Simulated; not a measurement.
# Band gap of SrZrO3 (P4mm) from density functionals to GW

What gap does each level of theory give for SrZrO3 (P4mm), and in what time?

Main program and level: unnamed code; density functionals, hybrids and G0W0, plane waves, PAW.

This is a report of a sequence of runs, with most program output left out.

In doubt: masses and optical values from hybrid runs of this build are listed as unsure (steps 7, 8), which bears on the screening that GW takes from such a start.

## 1. Set-up

The structure is tetragonal, space group P4mm (No. 99). Conventional cell: a = 4.177 Å, b = 4.177 Å, c = 4.275 Å, α = 90.00°, β = 90.00°, γ = 90.00°. Sr has 12 O at 2.68 to 3.34 Å nearest. Nearest to Zr lie 6 O at 2.03 to 2.25 Å. O has 2 Zr at 2.03 to 2.25 Å and 4 Sr at 2.97 Å nearest. Nearest to O lie 2 Zr at 2.10 Å and 4 Sr at 2.68 to 3.34 Å. Farther neighbours and most contacts between anions are not listed.

The cell and positions are those that the Materials Project relaxed with its own functionals (PBE, PBE+U or r2SCAN), kept fixed.

The logs state that the PAW files were generated under PBE.

## 2. LDA on the 6×6×6 mesh

Levels along a band path and on the mesh show where this functional puts the band edges.

This step: DFT, LDA, plane waves, PAW; PAW set soft_1.

Input file input.yaml:

```yaml
crystal:
  lattice:
    - [4.176861, 0.0, 0.0]
    - [0.0, 4.176861, 0.0]
    - [0.0, 0.0, 4.274988]
  atoms:
    - { symbol: Sr, position: [0.5, 0.5, 0.558984] }
    - { symbol: Zr, position: [0.0, 0.0, 0.004599] }
    - { symbol: O, position: [0.0, 0.0, 0.479002] }
    - { symbol: O, position: [0.5, 0.0, 0.950708] }
    - { symbol: O, position: [0.0, 0.5, 0.950708] }
kpoints:
  mp_grid: { grid: [6, 6, 6] }
  band_path:
    path:
      - [[0.0, 0.0, 0.0], [0.0, 0.5, 0.0], [0.5, 0.5, 0.0], [0.0, 0.0, 0.0], [0.0, 0.0, 0.5], [0.0, 0.5, 0.5], [0.5, 0.5, 0.5], [0.0, 0.0, 0.5]]
      - [[0.0, 0.5, 0.0], [0.0, 0.5, 0.5]]
      - [[0.5, 0.5, 0.0], [0.5, 0.5, 0.5]]
    npoints: 10
hamiltonian:
  xc: lda
  pseudopotentials: { kind: paw, paw: { folder: soft_1 }, xc_functional: pbe }
scf:
  occupations: { method: fermi_dirac, width: 0.02 }
  n_extra_bands: 5
output:
  eigenvalues: true
  write_density: true
  write_potential: true
  elf: true
  volumetric_format: npy
```

Started as:

```console
> dft run input.yaml --threads 3 --pin off --max-ram 92160MiB --backend cuda --events-out ev --progress --plain --runs-dir out --devices 1 --max-vram 13GiB
```

Elapsed: 9.6 s, on 1 × NVIDIA H100 80GB HBM3 (shared by 6 runs) with 3 threads of AMD EPYC 7R13 (Zen 3), shared host; peak memory 0.94 GiB.

This step gave:

```yaml
filled_bands: 20
gap: 3.223 eV
valence_top_at: R
conduction_bottom_at: Γ
least_direct_gap: 3.591 eV
```

Over mesh and path the gap is 3.223 eV, from k = (0.000, 0.500, 0.500) to k = Γ. The least direct gap found is 3.591 eV, at k = Γ.

## 3. LDA+SOC on the 6×6×6 mesh

This run has two-component orbitals with spin-orbit coupling.

This step: DFT, LDA with spin-orbit coupling, plane waves, PAW; PAW set soft_1.

input.yaml, the sections that differ from step 2:

```yaml
kpoints:
  mp_grid: { grid: [6, 6, 6] }
  band_path:
    path:
      - [0.0, 0.0, 0.0]
      - [0.0, 0.5, 0.0]
      - [0.5, 0.5, 0.0]
      - [0.0, 0.0, 0.5]
      - [0.0, 0.5, 0.5]
      - [0.5, 0.5, 0.5]
    npoints: 1
hamiltonian:
  xc: lda
  pseudopotentials: { kind: paw_fr, paw: { folder: soft_1 }, xc_functional: pbe }
scf:
  occupations: { method: fixed }
  n_extra_bands: 10
magnetization:
  noncollinear: true
  spin_orbit: true
# crystal, output: as in step 2
```

Wall time 15 s (1 × NVIDIA H100 80GB HBM3 (shared by 6 runs) with 3 threads); peak memory 1 GiB.

Numbers from this step:

* gap: 3.222 eV
* valence top at: R
* conduction bottom at: Γ
* least direct gap: 3.581 eV

Over mesh and listed points the gap is 3.222 eV, from k = (0.000, 0.500, 0.500) to k = Γ. The least direct gap found is 3.581 eV, at k = Γ. LDA+SOC against LDA: 3.222 − 3.223 = −0.001 eV, with the same mesh, set of files (read in its fully relativistic form for the spin-orbit run) and cutoff, and both edges at the same k points. The spin-orbit run sees mesh and listed points alone, so its gap is an upper bound: the coupling can move an edge off these points, the more so as this crystal has no centre of inversion, and the change over the zone, its sign included where it is small, is not known.

## 4. HSE06 on the 4×4×4 mesh

HSE06 mixes in a quarter of exact exchange at short range.

This step: DFT, HSE06, plane waves, PAW; PAW set soft_1.

Edit input.yaml of step 3 so:

```diff
@@ -12,3 +12,3 @@
 kpoints:
-  mp_grid: { grid: [6, 6, 6] }
+  mp_grid: { grid: [4, 4, 4] }
   band_path:
@@ -23,15 +23,8 @@
 hamiltonian:
-  xc: lda
-  pseudopotentials: { kind: paw_fr, paw: { folder: soft_1 }, xc_functional: pbe }
+  xc: hse06
+  pseudopotentials: { kind: paw, paw: { folder: soft_1 } }
 scf:
   occupations: { method: fixed }
-  n_extra_bands: 10
-magnetization:
-  noncollinear: true
-  spin_orbit: true
+  n_extra_bands: 5
 output:
   eigenvalues: true
-  write_density: true
-  write_potential: true
-  elf: true
-  volumetric_format: npy
```

It took 22 s on 1 × NVIDIA H100 80GB HBM3 (shared by 6 runs) with 3 threads; peak memory 1.3 GiB; 22 s of CPU time.

This step gave:

* gap: 4.837 eV
* valence top at: R
* conduction bottom at: Γ
* least direct gap: 5.308 eV
* exact-exchange fraction: 0.25

Over mesh and listed points the gap is 4.837 eV, from k = (0.000, 0.500, 0.500) to k = Γ. The least direct gap found is 5.308 eV, at k = Γ. HSE06 against LDA: 4.837 − 3.223 = +1.614 eV. The runs also differ in mesh (6×6×6 and 4×4×4), so how much of this comes from the functional alone is not known.

## 5. PBE0 on the 4×4×4 mesh

PBE0 mixes in a quarter of exact exchange at all distances.

This step: DFT, PBE0, plane waves, PAW; PAW set soft_1.

Edit input.yaml of step 4 so:

```diff
@@ -23,3 +23,3 @@
 hamiltonian:
-  xc: hse06
+  xc: pbe0
   pseudopotentials: { kind: paw, paw: { folder: soft_1 } }
```

Run time: 27 s. Hardware: 1 × NVIDIA H100 80GB HBM3 (shared by 6 runs) with 3 threads; peak memory 1.3 GiB; 24 s of CPU time.

Numbers from this step:

- gap: 5.596 eV
- valence top at: R
- conduction bottom at: Γ
- least direct gap: 6.060 eV
- exact-exchange fraction: 0.25

Over mesh and listed points the gap is 5.596 eV, from k = (0.000, 0.500, 0.500) to k = Γ. The least direct gap found is 6.060 eV, at k = Γ. PBE0 against HSE06: 5.596 − 4.837 = +0.759 eV, with the same mesh, files and cutoff, and both edges at the same k points.

## 6. G0W0@LDA, 4×4×4 mesh, 590 empty bands, screening to 230 eV, PAW set soft_1 files

G0W0 replaces the xc potential by a self-energy built once from the orbitals of the start. Levels are corrected in the window of bands that the input names, at points of the mesh.

This step: G0W0 on LDA, plane waves, PAW; PAW set soft_1.

Input file input.yaml:

```yaml
crystal:
  lattice:
    - [4.176861, 0.0, 0.0]
    - [0.0, 4.176861, 0.0]
    - [0.0, 0.0, 4.274988]
  atoms:
    - { symbol: Sr, position: [0.5, 0.5, 0.558984] }
    - { symbol: Zr, position: [0.0, 0.0, 0.004599] }
    - { symbol: O, position: [0.0, 0.0, 0.479002] }
    - { symbol: O, position: [0.5, 0.0, 0.950708] }
    - { symbol: O, position: [0.0, 0.5, 0.950708] }
kpoints:
  mp_grid: { grid: [4, 4, 4] }
hamiltonian:
  xc: lda
  pseudopotentials: { kind: paw, paw: { folder: soft_1 }, xc_functional: pbe }
scf:
  occupations: { method: fixed }
gw:
  n_empty_bands: 590
  ecut_chi: 230.0
  qp_bands: [v2, c2]
  qp_kpoints: band_edges
  screening: { model: contour_deformation }
```

Wall time 57 s (1 × NVIDIA H100 80GB HBM3 (shared by 6 runs) with 3 threads); peak memory 2.5 GiB; 93 s of CPU time.

Numbers from this step:

- bands summed: 610
- RPA ε∞ on this mesh (eigenvalues): 4.379, 4.391, 4.391
- plane waves in the screening matrix: 603
- G0W0 gap over the corrected points: 5.071 eV
- k of the valence top: 0, -0.5, -0.5
- k of the conduction bottom: 0, 0, 0
- starting gap on the mesh: 3.220 eV
- Z at the valence top: 0.7372
- Z at the conduction bottom: 0.8080
- least direct G0W0 gap over the corrected points: 5.494 eV

Over 15 of 18 irreducible mesh points the G0W0 gap is 5.071 eV, from k = (0.000, -0.500, -0.500) to k = Γ. The LDA gap of this run on the mesh is 3.220 eV. The two states that bound the G0W0 gap lie that far apart at the start, so the correction of the gap is 5.071 − 3.220 = +1.851 eV.

## 7. G0W0@HSE06, 4×4×4 mesh, 274 empty bands, screening to 138 eV, PAW set soft_1 files

This step: G0W0 on HSE06, plane waves, PAW; PAW set soft_1.

Edit input.yaml of step 6 so:

```diff
@@ -14,4 +14,4 @@
 hamiltonian:
-  xc: lda
-  pseudopotentials: { kind: paw, paw: { folder: soft_1 }, xc_functional: pbe }
+  xc: hse06
+  pseudopotentials: { kind: paw, paw: { folder: soft_1 } }
 scf:
@@ -19,4 +19,4 @@
 gw:
-  n_empty_bands: 590
-  ecut_chi: 230.0
+  n_empty_bands: 274
+  ecut_chi: 138
   qp_bands: [v2, c2]
```

Elapsed: 58 s, on 1 × NVIDIA H100 80GB HBM3 (shared by 6 runs) with 3 threads; peak memory 1.7 GiB.

Numbers from this step:

```
bands summed                                    : 294
RPA ε∞ on this mesh (eigenvalues)               : 3.439, 3.442, 3.442
plane waves in the screening matrix             : 257
G0W0 gap over the corrected points              : 5.505 eV
k of the valence top                            : 0, -0.5, -0.5
k of the conduction bottom                      : 0, 0, 0
starting gap on the mesh                        : 4.837 eV
Z at the valence top                            : 0.7802
Z at the conduction bottom                      : 0.8382
least direct G0W0 gap over the corrected points : 5.960 eV
```

Over 12 of 18 irreducible mesh points the G0W0 gap is 5.505 eV, from k = (0.000, -0.500, -0.500) to k = Γ. The HSE06 gap of this run on the mesh is 4.837 eV. The two states that bound the G0W0 gap lie that far apart at the start, so the correction of the gap is 5.505 − 4.837 = +0.668 eV. G0W0@HSE06 against G0W0@LDA with 294 bands (a further run, in the table below): 5.505 − 4.984 = +0.521 eV, with the same mesh, files and cutoffs, and both edges at the same k points.

## 8. G0W0@PBE0, 4×4×4 mesh, 274 empty bands, screening to 138 eV, PAW set soft_1 files

This step: G0W0 on PBE0, plane waves, PAW; PAW set soft_1.

Edit input.yaml of step 7 so:

```diff
@@ -14,3 +14,3 @@
 hamiltonian:
-  xc: hse06
+  xc: pbe0
   pseudopotentials: { kind: paw, paw: { folder: soft_1 } }
```

It took 70 s on 1 × NVIDIA H100 80GB HBM3 (shared by 6 runs) with 3 threads; peak memory 1.7 GiB; 73 s of CPU time.

Numbers from this step:

| Item | Value |
| --- | --- |
| bands summed | 294 |
| RPA ε∞ on this mesh (eigenvalues) | 3.266, 3.269, 3.269 |
| plane waves in the screening matrix | 257 |
| G0W0 gap over the corrected points | 5.740 eV |
| k of the valence top | 0, -0.5, -0.5 |
| k of the conduction bottom | 0, 0, 0 |
| starting gap on the mesh | 5.596 eV |
| Z at the valence top | 0.7917 |
| Z at the conduction bottom | 0.8471 |
| least direct G0W0 gap over the corrected points | 6.199 eV |

Over 12 of 18 irreducible mesh points the G0W0 gap is 5.740 eV, from k = (0.000, -0.500, -0.500) to k = Γ. The PBE0 gap of this run on the mesh is 5.596 eV. The two states that bound the G0W0 gap lie that far apart at the start, so the correction of the gap is 5.740 − 5.596 = +0.144 eV. G0W0@PBE0 against G0W0@HSE06 with 294 bands: 5.740 − 5.505 = +0.235 eV, with the same mesh, files and cutoffs, and both edges at the same k points.

## 9. Gap and time by level

Each gap is the least one over the points named; times are wall times on shared hosts, not benchmarks. A G0W0 time includes the run's own self-consistent start. Runs with listed points see these and the mesh alone, so an edge that moves elsewhere is missed. Rows marked * are further runs, not shown as steps, whose inputs differ from the G0W0 step on the same start in the columns given; solver thresholds can differ too. Symmetry makes (0.000, 0.500, 0.500) and (0.000, -0.500, -0.500) one point.

```tsv
level	mesh	files, cutoff	bands summed, screening	points	gap (eV)	valence top	conduction bottom	least direct gap (eV)	time
LDA	6×6×6	soft_1 PAW, 420 eV	-	mesh and path	3.223	(0.000, 0.500, 0.500)	Γ	3.591	9.6 s
LDA+SOC	6×6×6	soft_1 PAW, 420 eV	-	mesh and listed points	3.222	(0.000, 0.500, 0.500)	Γ	3.581	15 s
HSE06	4×4×4	soft_1 PAW, 420 eV	-	mesh and listed points	4.837	(0.000, 0.500, 0.500)	Γ	5.308	22 s
PBE0	4×4×4	soft_1 PAW, 420 eV	-	mesh and listed points	5.596	(0.000, 0.500, 0.500)	Γ	6.060	27 s
G0W0@LDA*	4×4×4	soft_1 PAW, 420 eV	117, 69 eV	15 of 18 irreducible mesh points	4.958	(0.000, -0.500, -0.500)	Γ	5.311	18 s
G0W0@LDA*	4×4×4	soft_1 PAW, 420 eV	294, 138 eV	15 of 18 irreducible mesh points	4.984	(0.000, -0.500, -0.500)	Γ	5.382	29 s
G0W0@LDA	4×4×4	soft_1 PAW, 420 eV	610, 230 eV	15 of 18 irreducible mesh points	5.071	(0.000, -0.500, -0.500)	Γ	5.494	57 s
G0W0@HSE06	4×4×4	soft_1 PAW, 420 eV	294, 138 eV	12 of 18 irreducible mesh points	5.505	(0.000, -0.500, -0.500)	Γ	5.960	58 s
G0W0@PBE0	4×4×4	soft_1 PAW, 420 eV	294, 138 eV	12 of 18 irreducible mesh points	5.740	(0.000, -0.500, -0.500)	Γ	6.199	70 s
```

## 10. Outcome

```json
{
  "LDA, over mesh and path": "3.223 eV",
  "LDA+SOC, over mesh and listed points": "3.222 eV",
  "HSE06, over mesh and listed points": "4.837 eV",
  "PBE0, over mesh and listed points": "5.596 eV",
  "G0W0@LDA (610 bands, 4×4×4), over 15 of 18 irreducible mesh points": "5.071 eV",
  "G0W0@HSE06, over 12 of 18 irreducible mesh points": "5.505 eV",
  "G0W0@PBE0, over 12 of 18 irreducible mesh points": "5.740 eV",
  "known limits": "finite bands, screening cutoff and k mesh; no spin-orbit coupling in G0W0"
}
```

In words: The rows run from 3.222 eV (LDA+SOC) to 5.740 eV (G0W0@PBE0). They differ in mesh, bands and screening cutoff of G0W0 and the points over which the gap was sought as well as in level, so only pairs that share these are like for like. LDA+SOC against LDA: 3.222 − 3.223 = −0.001 eV, with the same mesh, set of files (read in its fully relativistic form for the spin-orbit run) and cutoff, and both edges at the same k points. The spin-orbit run sees mesh and listed points alone, so its gap is an upper bound: the coupling can move an edge off these points, the more so as this crystal has no centre of inversion, and the change over the zone, its sign included where it is small, is not known. PBE0 against HSE06: 5.596 − 4.837 = +0.759 eV, with the same mesh, files and cutoff, and both edges at the same k points. G0W0@HSE06 against G0W0@LDA with 294 bands: 5.505 − 4.984 = +0.521 eV, with the same mesh, files and cutoffs, and both edges at the same k points. G0W0@PBE0 against G0W0@HSE06 with 294 bands: 5.740 − 5.505 = +0.235 eV, with the same mesh, files and cutoffs, and both edges at the same k points. G0W0@LDA (610 bands, 4×4×4) moves the gap of its own start on the mesh by 5.071 − 3.220 = +1.851 eV, between the same two levels. Both edges that LDA shows over mesh and path lie at k points where levels were corrected. Levels at other points were not corrected, so a lower G0W0 gap elsewhere in the zone is not ruled out. G0W0@HSE06 moves the gap of its own start on the mesh by 5.505 − 4.837 = +0.668 eV, between the same two levels. Both edges that HSE06 shows over mesh and listed points lie at k points where levels were corrected. Levels at other points were not corrected, so a lower G0W0 gap elsewhere in the zone is not ruled out. G0W0@PBE0 moves the gap of its own start on the mesh by 5.740 − 5.596 = +0.144 eV, between the same two levels. Both edges that PBE0 shows over mesh and listed points lie at k points where levels were corrected. Levels at other points were not corrected, so a lower G0W0 gap elsewhere in the zone is not ruled out. What spin-orbit coupling does to the G0W0 levels was not computed, so no sum with the G0W0 gap is formed. For G0W0@LDA: from 117 bands and 69 eV to 610 bands and 230 eV the gap moves by 5.071 − 4.958 = +0.113 eV (rung by rung 4.958, 4.984, 5.071 eV); bands and screening cutoff rise together, so their parts are not told apart. A line in one over the bands through the two highest rungs gives 5.071 + (5.071 − 4.984) × 294 / (610 − 294) = 5.152 eV, and through the pair below 4.984 + (4.984 − 4.958) × 117 / (294 − 117) = 5.001 eV. The two differ by 0.151 eV, not under the 0.030 eV asked, so the law does not hold well over these rungs and the limit is not known. The other G0W0 rows are shown at one basis each (294 bands), so their distance from the limit is not known here. The G0W0 runs are scalar-relativistic. No pair of G0W0 runs that differ in the mesh alone is shown (4×4×4 is a supercell whose nearest images lie 17 Å apart), so the error from the mesh is not known here. G0W0@LDA runs of this series with other atomic data on the same mesh, not shown as steps, give 4.995 eV (hard PAW, 930 eV, 294 bands, screening to 138 eV; the table's row with the same empty bands and screening cutoff has 4.984 eV); where bands and cutoffs differ too, the part of the files is not isolated.

[Paths, hosts, dates, memory and timing lines, banners, echoed tables and standing remarks are left out of the program output.]

[Logs are printed without paths, hosts, clocks, repeated set-up lines and the standing remarks that a program may print on its own settings, such as how far it seeks lower states.]

[Runs of the session that timed out or met a known fault of the program may be left out.]

[Cells called generated may have been cut or substituted from an entry of the Crystallography Open Database or the Materials Project.]

[Hosts, paths, dates, database ids (printed as entryN), source tags and the programs' standing remarks are cut or masked in the printed files.]

[Where an RPA ε∞ is given, it is that of the G0W0 mesh and is not shown converged in it. Names of k-points follow the symmetry that the program found, which can be lower than the space group named. Band edges on a path are those of the sampled points; other points can move an edge, and change direct to indirect where valleys lie close.]

[Hybrid gaps are those of their k-mesh and are not shown converged in it.]
